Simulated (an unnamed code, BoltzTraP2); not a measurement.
**Band extrema and thermoelectric coefficients of BAs**

Aim: where do the bands of BAs have their extrema, how heavy are electrons and holes, and what Seebeck coefficient follows?

Main program and level: unnamed code; DFT LDA, scalar-relativistic, plane waves, PAW.

**What experiment says.**

“Optical properties of cubic boron arsenide” (2019, arxiv:1911.04914) reports for BAs, zinc blende, by spectroscopic ellipsometry (CVT-grown opaque bulk crystals, 300 K): band gap (direct gap from square of absorption coefficient, average of two …) about 4.12 eV [Extrapolated from square of absorption coefficient from ellipsometry; average of two …].

Report form: the programs' logs are mostly left out.

### Step 1. The starting structure

It takes space group F-43m (No. 216, cubic). Conventional cell: a = 4.777 Å, b = 4.777 Å, c = 4.777 Å, α = 90.00°, β = 90.00°, γ = 90.00°. B has 4 As at 2.07 Å nearest. As has 4 B at 2.07 Å nearest. Farther neighbours are not listed.

### Step 2. A first look on a coarse mesh

A cheap first run: it tells metal from semiconductor and sets the mesh and the occupations of what follows.

Input file input.yaml:

```yaml
crystal:
  lattice:
    - [0.0, 2.3885, 2.3885]
    - [2.3885, 0.0, 2.3885]
    - [2.3885, 2.3885, 0.0]
  atoms:
    - { symbol: B, position: [0.0, 0.0, 0.0] }
    - { symbol: As, position: [0.75, 0.75, 0.75] }
kpoints:
  mp_grid: { grid: [6, 6, 6] }
hamiltonian:
  xc: lda
scf:
  occupations: { method: gaussian, width: 0.05 }
output:
  forces: true
  stress: true
  eigenvalues: true
```

Started as:

```bash
$ dft run input.yaml --threads 4 --pin off --max-ram 9216MiB --backend cpu --events-out ev --progress --plain --runs-dir out
```

Run time: 0.3 s. Hardware: 4 threads of Intel Xeon Platinum 8488C (Sapphire Rapids), shared host; peak memory 0.33 GiB; 0.67 s of CPU time.

A gap read on the k-mesh alone can miss the band edges.

This step gave:

```
free energy                         : -4923.5003 eV
pressure                            : -3.896 GPa
energy per atom                     : -2461.7502 eV
volume per atom                     : 13.63 Å³
VBM k                               : 0, 0, 0
CBM k                               : 0, 0.3333, 0.3333
gap on the ground-state mesh        : 1.228 eV
direct gap on the ground-state mesh : 3.250 eV
```

The cell starts stretched (-3.9 GPa), and the mesh shows a gap of 1.23 eV.

### Step 3. The cell as tabulated

The cell keeps its given size, so that the results do not carry the functional's error in volume. Symmetry or small forces leave the ions in place.

input.yaml, the sections that differ from step 2:

```yaml
kpoints:
  mp_grid: { grid: [10, 10, 10] }
scf:
  occupations: { method: gaussian, width: 0.02 }
output:
  forces: true
  stress: true
  eigenvalues: true
  populations: true
# crystal, hamiltonian: as in step 2
```

Elapsed: 0.55 s, on 4 threads; peak memory 0.37 GiB; 1.6 s of CPU time.

This step gave:

- free energy: -4923.5192 eV
- pressure: -3.928 GPa
- energy per atom: -2461.7596 eV
- CBM k: 0, 0.4, 0.4
- gap on the ground-state mesh: 1.129 eV
- direct gap on the ground-state mesh: 3.253 eV

Between step 2 and this run (k-mesh 10×10×10 and smearing width 0.02 eV) the value for the gap on the ground-state mesh moves from 1.23 eV to 1.13 eV.

### Step 4. Bands over the whole zone

Transport needs the bands over the whole zone. They are solved at fixed density on 24×24×24 points, with empty bands.

input.yaml, the sections that differ from step 3:

```yaml
kpoints:
  mp_grid: { grid: [10, 10, 10] }
  band_path:
    path:
      - [[0.0, 0.0, 0.0], [-0.5, -0.5, 0.0], [-0.375, -0.375, 0.25]]
      - [[-0.375, 0.0, 0.375], [0.0, 0.0, 0.0], [0.0, 0.0, 0.5], [-0.5, -0.25, 0.25], [-0.5, -0.5, 0.0]]
    npoints: 8
scf:
  occupations: { method: gaussian, width: 0.01 }
  n_extra_bands: 8
output:
  eigenvalues: true
  boltztrap: { nscf_kmesh: [24, 24, 24] }
checkpoint:
  read: start.run
  write: ck
  compress: false
  write_wavefunctions: false
  write_every: 100000
# crystal, hamiltonian: as in step 3
```

Wall time 2.2 s (4 threads); peak memory 0.4 GiB.

Electronic bands along the path, in eV, zero at the Fermi level of the run; v1 is the highest filled band, c1 the lowest empty one:

| point | v3 | v2 | v1 | c1 | c2 | c3 | c4 |
| --- | --- | --- | --- | --- | --- | --- | --- |
| Γ | -0.56 | -0.56 | -0.56 | 2.69 | 2.69 | 2.69 | 4.08 |
| halfway | -4.63 | -3.26 | -3.26 | 1.05 | 3.91 | 6.78 | 6.78 |
| X | -8.98 | -4.63 | -4.63 | 0.78 | 0.87 | 10.69 | 10.69 |
| halfway | -8.87 | -5.47 | -4.48 | 0.98 | 2.18 | 10.04 | 10.12 |
| U | -8.59 | -6.53 | -4.04 | 1.43 | 4.92 | 8.59 | 9.10 |
| jump to K | -8.59 | -6.53 | -4.04 | 1.43 | 4.92 | 8.59 | 9.10 |
| halfway | -5.67 | -4.34 | -1.70 | 3.37 | 4.31 | 5.17 | 6.35 |
| Γ | -0.56 | -0.56 | -0.56 | 2.69 | 2.69 | 2.69 | 4.08 |
| halfway | -5.49 | -1.71 | -1.71 | 2.47 | 4.06 | 4.06 | 7.24 |
| L | -9.31 | -2.38 | -2.38 | 2.11 | 4.20 | 4.20 | 8.15 |
| halfway | -8.79 | -5.11 | -3.63 | 3.35 | 4.17 | 6.83 | 8.39 |
| W | -8.49 | -6.06 | -5.76 | 4.63 | 5.29 | 6.14 | 6.48 |
| halfway | -8.77 | -5.38 | -5.26 | 2.31 | 2.35 | 9.07 | 9.31 |
| X | -8.98 | -4.63 | -4.63 | 0.78 | 0.87 | 10.69 | 10.69 |

On this path the gap is indirect, 1.15 eV, with the valence top at Γ and the conduction bottom between Γ and X. The least direct gap is 3.25 eV.

### Step 5. Search between mesh points

An extremum need not lie on a mesh point. Small steps around each candidate give slope and curvature, and a Newton step moves towards the true extremum.

input.yaml, the sections that differ from step 4:

```yaml
kpoints:
  mp_grid: { grid: [10, 10, 10] }
output:
  eigenvalues: true
  eigenstates:
    kpoints:
      - [0.0, 0.416666667, 0.416666667]
      - [0.0, 0.434708863, 0.434708863]
      - [0.018042196, 0.416666667, 0.434708863]
      - [0.018042196, 0.434708863, 0.416666667]
      - [0.012757759, 0.429424426, 0.442182185]
      - [-0.012757759, 0.429424426, 0.416666667]
      - [0.012757759, 0.442182185, 0.429424426]
      - [-0.012757759, 0.416666667, 0.429424426]
      - [0.025515518, 0.429424426, 0.429424426]
      - [0.0, 0.403908908, 0.429424426]
      - [0.0, 0.398624471, 0.398624471]
      - [-0.018042196, 0.416666667, 0.398624471]
      - [-0.018042196, 0.398624471, 0.416666667]
      - [-0.012757759, 0.403908908, 0.391151149]
      - [0.012757759, 0.403908908, 0.416666667]
      - [-0.012757759, 0.391151149, 0.403908908]
      - [0.012757759, 0.416666667, 0.403908908]
      - [-0.025515518, 0.403908908, 0.403908908]
      - [0.0, 0.429424426, 0.403908908]
# crystal, hamiltonian, scf, checkpoint: as in step 4
```

It took 0.64 s on 4 threads; peak memory 0.36 GiB.

### Step 6. Locating the extrema

input.yaml, the sections that differ from step 5:

```yaml
output:
  eigenvalues: true
  eigenstates:
    kpoints:
      - [0.0, 0.401184335, 0.401184335]
      - [0.0, 0.4071984, 0.4071984]
      - [0.006014065, 0.401184335, 0.4071984]
      - [0.006014065, 0.4071984, 0.401184335]
      - [0.004252586, 0.405436921, 0.409689508]
      - [-0.004252586, 0.405436921, 0.401184335]
      - [0.004252586, 0.409689508, 0.405436921]
      - [-0.004252586, 0.401184335, 0.405436921]
      - [0.008505173, 0.405436921, 0.405436921]
      - [0.0, 0.396931749, 0.405436921]
      - [0.0, 0.39517027, 0.39517027]
      - [-0.006014065, 0.401184335, 0.39517027]
      - [-0.006014065, 0.39517027, 0.401184335]
      - [-0.004252586, 0.396931749, 0.392679162]
      - [0.004252586, 0.396931749, 0.401184335]
      - [-0.004252586, 0.392679162, 0.396931749]
      - [0.004252586, 0.401184335, 0.396931749]
      - [-0.008505173, 0.396931749, 0.396931749]
      - [0.0, 0.405436921, 0.396931749]
# crystal, kpoints, hamiltonian, scf, checkpoint: as in step 5
```

Elapsed: 1.7 s, on 4 threads; peak memory 0.36 GiB; 2.8 s of CPU time.

### Step 7. Effective masses

The curvature is taken from levels at small steps around each extremum, in 13 directions and at two step lengths.

input.yaml, the sections that differ from step 6:

```yaml
output:
  eigenvalues: true
  eigenstates:
    kpoints:
      - [0.0, 0.400286844, 0.400286844]
      - [0.0, 0.403327977, 0.403327977]
      - [0.003041133, 0.400286844, 0.403327977]
      - [0.003041133, 0.403327977, 0.400286844]
      - [0.002150406, 0.40243725, 0.404587655]
      - [-0.002150406, 0.40243725, 0.400286844]
      - [0.002150406, 0.404587655, 0.40243725]
      - [-0.002150406, 0.400286844, 0.40243725]
      [... 98 more points cut here ...]
# crystal, kpoints, hamiltonian, scf, checkpoint: as in step 6
```

The job ended after 0.89 s (4 threads; peak memory 0.35 GiB).

This step gave:

```
gap                             : 1.129 eV
least direct gap at the extrema : 3.253 eV
```

Principal masses from central differences at 0.008 and 0.03 1/Å; none where several bands meet, where no mass tensor could be fitted or where the gap at the point is too small for a parabola. Band extrema:

```csv
band,point,k1,k2,k3,valleys in the zone,degeneracy,E - E_VBM (eV),direct gap there (eV),m1 (m_e),m2 (m_e),m3 (m_e),DOS mass of one valley (m_e),conductivity mass (m_e),non-parabolicity (1/eV)
conduction,Γ-X 0.80,0,0.4003,0.4003,6,1,1.129,4.974,0.214,0.214,1.11,0.371,0.293,-
valence,Γ,0,0,0,1,3,0,3.253,-,-,-,-,-,-
```

Cartesian directions of the cell. Directional masses, by row:

| band | point | branch from the edge | offset from the edge (eV) | m along 100 (m_e) | m along 010 (m_e) | m along 001 (m_e) | m along 110 (m_e) | m along 101 (m_e) | m along 011 (m_e) | m along 111 (m_e) |
| --- | --- | --- | --- | --- | --- | --- | --- | --- | --- | --- |
| conduction | Γ-X 0.80 | 1 | 0 | 1.11 | 0.214 | 0.214 | 0.359 | 0.359 | 0.214 | 0.293 |
| valence | Γ | 1 | 0 | 0.233 | 0.233 | 0.233 | 1.9 | 1.9 | 1.9 | 0.562 |
| valence | Γ | 2 | 0 | 0.233 | 0.233 | 0.233 | 0.233 | 0.233 | 0.233 | 0.562 |
| valence | Γ | 3 | 0 | 0.225 | 0.225 | 0.225 | 0.122 | 0.122 | 0.122 | 0.106 |

Band alignment, in eV, zero at the valence-band maximum:

|  | energy (eV) |
| --- | --- |
| conduction Γ-X 0.80 | 1.13 |
| valence Γ | 0.00 |
| valence Γ | 0.00 |
| valence Γ | 0.00 |

The refined gap is 1.129 eV, within a few meV of the value on the ground-state mesh. The valence top is threefold here, which spin–orbit coupling would split.

(Part 1 of 2 ends here.)

[Launcher and loader lines and one remark on files are left out of these logs.]

[Logs are printed without paths, hosts, clocks, repeated set-up lines and the standing remarks that a program may print on its own settings, such as how far it seeks lower states.]

[Hosts, paths, dates, database ids (printed as entryN), source tags and the programs' standing remarks are cut or masked in the printed files.]
